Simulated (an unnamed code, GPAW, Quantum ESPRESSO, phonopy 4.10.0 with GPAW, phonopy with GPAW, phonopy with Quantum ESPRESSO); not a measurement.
# WC (Fm-3m): bases and programs for finite displacements, part 2 of 2

Wanted: supercells of WC (Fm-3m) of one size, with several sources of forces.

Quantum ESPRESSO 7.5; DFT LDA, plane waves, GBRV ultrasoft pseudopotentials (first level; the others are named where they enter).

So far, highest frequency (cm⁻¹): step 5 (force constants by phonopy, Quantum ESPRESSO LDA (own cell)) 707.

## Step 7: From forces to phonons, GPAW LDA szp(dzp)

Level of this step: DFT LDA, scalar-relativistic, numerical atomic orbitals (szp(dzp)), GPAW PAW setups (phonopy 4.10.0 with GPAW).

phonons.py reads:

```python
import numpy as np
import phonopy

ph = phonopy.load('phonopy_disp.yaml', produce_fc=False, is_nac=False)
f = np.load('forces.npy')
ph.forces = f - f.mean(axis=1, keepdims=True)
ph.produce_force_constants()
ph.symmetrize_force_constants()
ph.run_mesh([2, 2, 2], is_gamma_center=True)
for q, w, x in zip(ph.mesh.qpoints, ph.mesh.weights, ph.mesh.frequencies):
    print('q', np.round(q, 4), 'weight', w, 'THz', np.round(x, 3))
ph.run_mesh([15, 15, 15], is_gamma_center=True)
ph.run_thermal_properties(temperatures=[100, 300], cutoff_frequency=0.05)
for t, F, S, C in zip(*ph.thermal_properties.thermal_properties):
    print(f'T {t:.0f} K  F {F:.3f} kJ/mol  S {S:.3f} J/K/mol  Cv {C:.3f} J/K/mol')
```

Started as:

```bash
$ python phonons.py
```

The program printed:

```text
q [0. 0. 0.] weight 1 THz [-0.    -0.     0.    12.597 12.597 12.597]
q [-0.5  0.   0. ] weight 4 THz [ 0.843  0.843  4.594 19.349 19.349 21.936]
q [-0.5 -0.5  0. ] weight 3 THz [-4.578  0.987  0.987 16.653 16.99  16.99 ]
T 100 K  F 10.639 kJ/mol  S 21.399 J/K/mol  Cv 15.894 J/K/mol
T 300 K  F 3.813 kJ/mol  S 45.256 J/K/mol  Cv 30.052 J/K/mol
```

Numbers from this step:

```
share of modes beyond 3i cm⁻¹ on the dense interpolated mesh       : 0.1539
lowest frequency on the path                                       : -152.7 cm⁻¹
highest optical zone-centre mode (no LO-TO term)                   : 420.2 cm⁻¹
lowest optical zone-centre mode                                    : 420.2 cm⁻¹
lowest mode on the q mesh (acoustic ones at the zone centre apart) : -152.7 cm⁻¹
```

No LO-TO term; unit eigenvectors of the mass-weighted matrix. The modes at Γ (shares of kinetic energy by element, %):

| mode | frequency (cm⁻¹) | symmetry | W % | C % |
| --- | --- | --- | --- | --- |
| 1 | 0.0 | T1u | 94 | 6 |
| 2 | 0.0 | T1u | 94 | 6 |
| 3 | 0.0 | T1u | 94 | 6 |
| 4 | 420.2 | T1u | 6 | 94 |
| 5 | 420.2 | T1u | 6 | 94 |
| 6 | 420.2 | T1u | 6 | 94 |

Frequencies (cm⁻¹) at each irreducible wavevector; negative means imaginary. Frequencies by wavevector:

| q (fractions) | star | mode 1 | mode 2 | mode 3 | mode 4 | mode 5 | mode 6 |
| --- | --- | --- | --- | --- | --- | --- | --- |
| 0 0 0 | 1 | 0 | 0 | 0 | 420.2 | 420.2 | 420.2 |
| -0.5 0 0 | 4 | 28.13 | 28.13 | 153.2 | 645.4 | 645.4 | 731.7 |
| -0.5 -0.5 0 | 3 | -152.7 | 32.92 | 32.92 | 555.5 | 566.7 | 566.7 |

Phonopy, no LO-TO term. The phonon branches at the labelled points (cm⁻¹):

| point | branch 1 | branch 2 | branch 3 | branch 4 | branch 5 | branch 6 |
| --- | --- | --- | --- | --- | --- | --- |
| Γ | 0 | 0 | 0 | 420 | 420 | 420 |
| halfway | 50 | 50 | 59 | 539 | 556 | 556 |
| X | -153 | 33 | 33 | 556 | 567 | 567 |
| halfway | -143 | 37 | 62 | 571 | 575 | 585 |
| U | -117 | 38 | 98 | 593 | 607 | 625 |
| jump to K | -117 | 38 | 98 | 593 | 607 | 625 |
| halfway | 37 | 45 | 122 | 556 | 596 | 614 |
| Γ | 0 | 0 | 0 | 420 | 420 | 420 |
| halfway | 52 | 52 | 120 | 542 | 542 | 594 |
| L | 28 | 28 | 153 | 645 | 645 | 732 |
| halfway | -52 | -26 | 126 | 619 | 629 | 682 |
| W | -91 | -91 | 118 | 609 | 612 | 612 |
| halfway | -134 | -36 | 89 | 583 | 588 | 591 |
| X | -153 | 33 | 33 | 556 | 567 | 567 |

The phonon branches as a text plot (rows in cm⁻¹):

```
    713 |                                       ******
    676 |                   **                **      *
    640 |                 ******             *  **********
    603 |               *********           * **      *********
    566 |      **********      ***         * *                ***
    529 |     **                 **       ***
    492 |   **                    **     **
    455 |  **                      **   **
    418 |**                          ***
    382 |
    345 |
    308 |
    271 |
    234 |
    197 |
    161 |                                      ******
    124 |                 ********         ****      ********
     87 |   ***         **        **     **                  **
     50 | ******************* ********* *********              **
     13 |***                 * *    *****        *****         *
    -24 |       *             *                     ***       *
    -61 |                    *                        ***   **
    -97 |        **       ***                           *****
   -134 |          *******                                   ****
         Γ           X  U|K            Γ         L        W     X
```

The phonon density of states has structure finer than the step of the table below, so its rows give means over 25 cm⁻¹, whole bins alone (the curve runs from -161 to 762 cm⁻¹). Peaks (cm⁻¹: height): C 605.4: 0.0344; W -33.4: 0.00981, 42.1: 0.0327, 117.6: 0.0217.

Phonopy on the run's constants, 21x21x21 mesh, Gaussian sigma 6.6 cm-1. Phonon density of states against wavenumber; means over each step; values in 1/cm⁻¹/cell:

| wavenumber (cm⁻¹) | C | W |
| --- | --- | --- |
| -125 | 1.7e-4 | 0.00336 |
| -100 | 2.1e-4 | 0.00562 |
| -75 | 2.2e-4 | 0.00787 |
| -50 | 1.9e-4 | 0.00919 |
| -25 | 1.3e-4 | 0.00765 |
| 0 | 4.5e-5 | 0.00309 |
| 25 | 2.8e-4 | 0.0192 |
| 50 | 4.4e-4 | 0.0226 |
| 75 | 1.2e-4 | 0.00525 |
| 100 | 1.4e-4 | 0.0121 |
| 125 | 9.7e-5 | 0.0173 |
| 150 | 1.1e-5 | 0.00367 |
| 175 | 0 | 4.1e-5 |
| 200 | 0 | 0 |
| 225 | 0 | 0 |
| 250 | 0 | 0 |
| 275 | 0 | 0 |
| 300 | 0 | 0 |
| 325 | 0 | 0 |
| 350 | 0 | 0 |
| 375 | 0 | 0 |
| 400 | 5.7e-6 | 0 |
| 425 | 3.1e-4 | 1.8e-5 |
| 450 | 9.5e-4 | 3.9e-5 |
| 475 | 0.00157 | 4.5e-5 |
| 500 | 0.00239 | 5.2e-5 |
| 525 | 0.00369 | 5.9e-5 |
| 550 | 0.00724 | 1.5e-4 |
| 575 | 0.0185 | 4.8e-4 |
| 600 | 0.0314 | 6.1e-4 |
| 625 | 0.0286 | 4.7e-4 |
| 650 | 0.0125 | 1.3e-4 |
| 675 | 0.00618 | 4.0e-5 |
| 700 | 0.00336 | 1.3e-5 |
| 725 | 0.00120 | 6.6e-7 |

The thermal lines of the log leave the imaginary modes out and are not taken as results.

The highest mode goes from 707 cm⁻¹ in the first level to 732 cm⁻¹ in the same cell.

## Step 8: The two compared: Quantum ESPRESSO LDA GBRV ultrasoft 45 (own cell) and GPAW LDA szp(dzp)

Modes are matched by rank at each shared wavevector, so modes of unlike symmetry can be paired where their order differs.

Worked out from the results:

```
root-mean-square difference             : 13.53 cm⁻¹
largest difference                      : 24.86 cm⁻¹
root-mean-square difference on the path : 10.7 cm⁻¹
largest difference on the path          : 40.4 cm⁻¹
```

The 12 of 15 modes that differ most. Frequencies side by side:

| q (reciprocal lattice) | mode | Quantum ESPRESSO LDA GBRV ultrasoft 45 (own cell) (cm⁻¹) | GPAW LDA szp(dzp) (cm⁻¹) |
| --- | --- | --- | --- |
| 0 0 0 | 4 | 432.6 | 420.2 |
| 0 0 0 | 5 | 432.6 | 420.2 |
| 0 0 0 | 6 | 432.6 | 420.2 |
| -0.5 0 0 | 1 | 47.26 | 28.13 |
| -0.5 0 0 | 2 | 47.26 | 28.13 |
| -0.5 0 0 | 3 | 138.6 | 153.2 |
| -0.5 0 0 | 4 | 632.9 | 645.4 |
| -0.5 0 0 | 5 | 632.9 | 645.4 |
| -0.5 0 0 | 6 | 706.8 | 731.7 |
| -0.5 -0.5 0 | 2 | 26.8 | 32.92 |
| -0.5 -0.5 0 | 5 | 554.1 | 566.7 |
| -0.5 -0.5 0 | 6 | 554.1 | 566.7 |

Lines: Quantum ESPRESSO LDA GBRV ultrasoft 45 (own cell). The phonon branches at the labelled points (cm⁻¹):

| point | branch 1 | branch 2 | branch 3 | branch 4 | branch 5 | branch 6 |
| --- | --- | --- | --- | --- | --- | --- |
| Γ | 0 | 0 | 0 | 432 | 432 | 432 |
| halfway | 45 | 45 | 61 | 536 | 550 | 550 |
| X | -152 | 27 | 27 | 552 | 554 | 554 |
| halfway | -143 | 36 | 57 | 562 | 566 | 571 |
| U | -118 | 46 | 91 | 581 | 597 | 608 |
| K | -118 | 46 | 91 | 581 | 597 | 608 |
| halfway | 27 | 59 | 115 | 552 | 586 | 601 |
| Γ | 0 | 0 | 0 | 432 | 432 | 432 |
| halfway | 58 | 58 | 111 | 540 | 540 | 584 |
| L | 47 | 47 | 139 | 633 | 633 | 707 |
| halfway | -48 | -12 | 117 | 607 | 616 | 661 |
| W | -94 | -94 | 118 | 592 | 600 | 600 |
| halfway | -134 | -42 | 88 | 573 | 576 | 578 |
| X | -152 | 27 | 27 | 552 | 554 | 554 |

The same for GPAW LDA szp(dzp):

| point | branch 1 | branch 2 | branch 3 | branch 4 | branch 5 | branch 6 |
| --- | --- | --- | --- | --- | --- | --- |
| Γ | 0 | 0 | 0 | 420 | 420 | 420 |
| X | -153 | 33 | 33 | 556 | 567 | 567 |
| U | -117 | 38 | 98 | 593 | 607 | 625 |
| K | -117 | 38 | 98 | 593 | 607 | 625 |
| Γ | 0 | 0 | 0 | 420 | 420 | 420 |
| L | 28 | 28 | 153 | 645 | 645 | 732 |
| W | -91 | -91 | 118 | 609 | 612 | 612 |
| X | -153 | 33 | 33 | 556 | 567 | 567 |

The first set of phonon branches as a text plot (rows in cm⁻¹):

```
    713 |                                        ***
    676 |                                      **   ***
    640 |                 ******              *  ****  **
    603 |                ********            ****    ********
    566 |      ***********     ***         ***               ****
    529 |     **                 **       ***
    492 |   **                    **     **
    455 | ***                       *** **
    418 |*                             *
    382 |
    345 |
    308 |
    271 |
    234 |
    197 |
    161 |
    124 |                   ******          *****************
     87 |   ***         ****      **     ***                 **
     50 | **********  ***************** **************         *
     13 |***        ***         *   *****                      **
    -24 |       *              *                     **       *
    -61 |                    **                       ***   **
    -97 |        **       ***                           ****
   -134 |          *******                                  *****
         Γ           X   K             Γ         L        W     X
```

Differences on the mesh leave out the acoustic modes at Γ and count each listed wavevector once.

The largest difference on the solved modes is 24.9 cm⁻¹, 3.5 % of the first level's highest frequency, between 707 and 732 cm⁻¹ as paired by rank; along the path, away from Γ and branch by branch, the interpolated bands part by up to 40 cm⁻¹.

## Step 9: The ladder

Results are set side by side.

No LO-TO term in any row. Ladder, by row:

| level | volume (Å³/atom) | highest (cm⁻¹) | mean of the real modes (cm⁻¹) | deepest imaginary point, path included (cm⁻¹; 0: none) | zero-point energy (eV/cell) | supercell |
| --- | --- | --- | --- | --- | --- | --- |
| Quantum ESPRESSO LDA GBRV ultrasoft 45 (own cell) | 10.13 | 706.8 | 376 | -151.9 | – | 2x2x2 |
| GPAW LDA szp(dzp) | 10.13 | 731.7 | 386.7 | -152.7 | – | 2x2x2 |

The highest mode spans 706.8 to 731.7 cm⁻¹ over the rows.

## Step 10: Results

```
space group after relaxation                                                     : Fm-3m
highest optical zone-centre mode (no LO-TO term) (first level)                   : 432.6 cm⁻¹
lowest mode on the q mesh (acoustic ones at the zone centre apart) (first level) : -151.9 cm⁻¹
highest frequency, Quantum ESPRESSO LDA GBRV ultrasoft 45 (own cell)             : 706.8 cm⁻¹
highest frequency, GPAW LDA szp(dzp)                                             : 731.7 cm⁻¹
```

In words: In the first level's cell, GPAW LDA szp(dzp) misses Quantum ESPRESSO LDA GBRV ultrasoft 45 by 1.9 % of its highest frequency (root mean square). With Quantum ESPRESSO LDA, WC is unstable, with a mode at 152i cm⁻¹, and its spectrum reaches 707 cm⁻¹. Imaginary modes count as negative numbers here; near zero a small change of the force constants moves a frequency far, so these shares overstate differences in soft modes and another measure could rank the levels otherwise. Where modes are paired by rank, a crossing of modes can hide larger changes than these shares show. These are harmonic frequencies at zero temperature: anharmonic shifts and linewidths and thermal expansion are left out. Spin-orbit coupling is left out, which can matter for the heavy elements here. In a metal the frequencies hang on the k mesh and the smearing, most of all near Kohn anomalies. The unnamed code's run uses PAW files made for PBE under another functional. The q mesh stands for a supercell only 6.1 Å across, so branches between the solved wavevectors are rough. The structure comes from a database and need not be the phase that is stable at ambient conditions. The electrons are smeared by 0.1 eV in the forces, which acts like an electron temperature; in a metal or semimetal, modes can move by several per cent with it and with the k mesh.

Wall times in the study that this comes from, which may hold more runs than are used here (LDA, WC), on shared hosts:

| program | run | atoms | k-mesh | cutoff | basis | supercell | hardware | wall time |
| --- | --- | --- | --- | --- | --- | --- | --- | --- |
| unnamed code | SCF | 2 | 8×8×8 | 420 eV | – | – | 4 threads of Arm Neoverse V1 | 0.99 s |

[Host names and launcher messages were left out of these logs when they were recorded.]

[Logs are printed without paths, hosts, clocks, repeated set-up lines and the standing remarks that a program may print on its own settings, such as how far it seeks lower states.]

[Hosts, paths, dates, database ids (printed as entryN), source tags and the programs' standing remarks are cut or masked in the printed files.]
